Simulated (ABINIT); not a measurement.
Two runs on SnSe2 (P-3m1).

```
Sn Se
1.0
     3.81100    0.00000    0.00000
    -1.90550    3.30042    0.00000
     0.00000    0.00000    6.13600
Sn Se
1 2
Direct
  0.00000 0.00000 0.00000
  0.33333 0.66667 0.24900
  0.66667 0.33333 0.75100
```

The cell and positions come from the Crystallography Open Database and are kept as given unless a step says otherwise.

The first (ABINIT, G0W0 on PBEsol, norm-conserving files, 3×3×2 mesh, 140 bands, screening to 106.1 eV, Godby-Needs plasmon pole) moved the gap on the mesh from 1.00 eV to 1.63 eV.

What gap does the second give (ABINIT, evGW on PBEsol, norm-conserving files, 3×3×2 mesh, 140 bands, screening to 106.1 eV, Godby-Needs plasmon pole, carried to self-consistency)?

1.80 eV, that is +0.17 eV from the first. Updating W too weakens the screening and widens the gap further.

A denser mesh or path gives a starting gap of 0.67 eV: the GW mesh misses a band edge, so its gaps are not the fundamental one.

The 3×3×2 mesh is coarse for this cell, which bears on the long-range parts of exchange and screening.

Wall times in the study that this comes from, which may hold more runs than are used here (ABINIT, PBEsol, SnSe2, 3 atoms, cutoff 48 Ha), all on 4 MPI ranks of Arm Neoverse V1, shared host:

| run | k-mesh | bands | screening cutoff | frequencies | runs | wall time |
| --- | --- | --- | --- | --- | --- | --- |
| SCF | 6×6×4 | – | – | – | 1 | 93 s |
| states at fixed density | 3×3×2 | 154 | – | – | 1 | 75 s |
| screening | 3×3×2 | 140 | 3.9 Ha | plasmon pole | 1 | 52 s |
| G0W0 self-energy | 3×3×2 | 140 | 3.9 Ha | plasmon pole | 1 | 8.8 s |
| screening, one cycle | 3×3×2 | 140 | 3.9 Ha | plasmon pole | 4 | 27 to 31 s each |
| evGW self-energy, one cycle | 3×3×2 | 140 | 3.9 Ha | plasmon pole | 2 | 54 s each |

Each time is that of one step. Some steps read the files of earlier runs, which need not all be listed here.

[Paths, hosts, dates, memory and timing lines, banners, echoed tables and standing remarks are left out of the program output.]

[Logs are printed without paths, hosts, clocks, repeated set-up lines and the standing remarks that a program may print on its own settings, such as how far it seeks lower states.]

[Runs of the session that timed out or met a known fault of the program may be left out.]

[Hosts, paths, dates, database ids (printed as entryN), source tags and the programs' standing remarks are cut or masked in the printed files.]

[G0W0 gaps are taken among the corrected bands and points alone; a level outside them can change the order at an edge.]

[Where the unnamed code stands beside ABINIT at settings called matched, ABINIT's density can come from a denser mesh and the files from another edition; pairs whose starting gaps differed by over 0.03 eV were left out, so agreement reads better than it is.]
